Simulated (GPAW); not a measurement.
WSe2 (P6_3/mmc), treated twice.

The database entry behind the starting cell differs from later determinations by our own check (a about 0.2 % long), so it need not match the best structure at ambient conditions.

```xyz
6
Lattice="3.2900 0.0000 0.0000 -1.6450 2.8492 0.0000 0.0000 0.0000 12.9700" Properties=species:S:1:pos:R:3 pbc="T T T"
W     0.0000    1.8995    3.2425
W     1.6450    0.9497    9.7275
Se    0.0000    1.8995    8.0544
Se    1.6450    0.9497    1.5694
Se    0.0000    1.8995   11.4006
Se    1.6450    0.9497    4.9156
```

The cell and positions come from the Crystallography Open Database and are kept as given unless a step says otherwise. Spin-orbit coupling is left out unless a run names it.

The first (GPAW, G0W0 on PBE, PAW, 6×6×1 mesh, 276 bands, screening to 100 eV, Godby-Needs plasmon pole) moved the gap on the mesh from 0.97 eV to 1.25 eV.

Question: What gap does the second give (GPAW, G0W0 with rALDA vertex on PBE, PAW, 6×6×1 mesh, 128 bands, screening to 60 eV, Godby-Needs plasmon pole)?

1.23 eV, that is −0.02 eV from the first. 

These stock PAW sets were not made for GW; the filled d or f shell of Se and W lies in the frozen core, which bears on start and correction.

In the G0W0 with rALDA vertex run levels were corrected at 3 k points alone, so a gap called «on the mesh» is the least over those, and an edge elsewhere would be missed.

Wall times in the study that this comes from, which may hold more runs than are used here (GPAW, PBE, WSe2, 6 atoms, k-mesh 6×6×1, cutoff 450 eV), all on 4 MPI ranks of Arm Neoverse V1, shared host:

| run | bands | screening cutoff | frequencies | wall time |
| --- | --- | --- | --- | --- |
| states at fixed density | 286 | – | – | 41 s |
| GW | 276 | 100 eV | plasmon pole | 14 min |
| GW | 128 | 60 eV | plasmon pole | 2.8 min |

Each time is that of one step. Some steps read the files of earlier runs, which need not all be listed here.

[Paths, hosts, dates, memory and timing lines, banners, echoed tables and standing remarks are left out of the program output.]

[Logs are printed without paths, hosts, clocks, repeated set-up lines and the standing remarks that a program may print on its own settings, such as how far it seeks lower states.]

[Runs of the session that timed out or met a known fault of the program may be left out.]

[Hosts, paths, dates, database ids (printed as entryN), source tags and the programs' standing remarks are cut or masked in the printed files.]
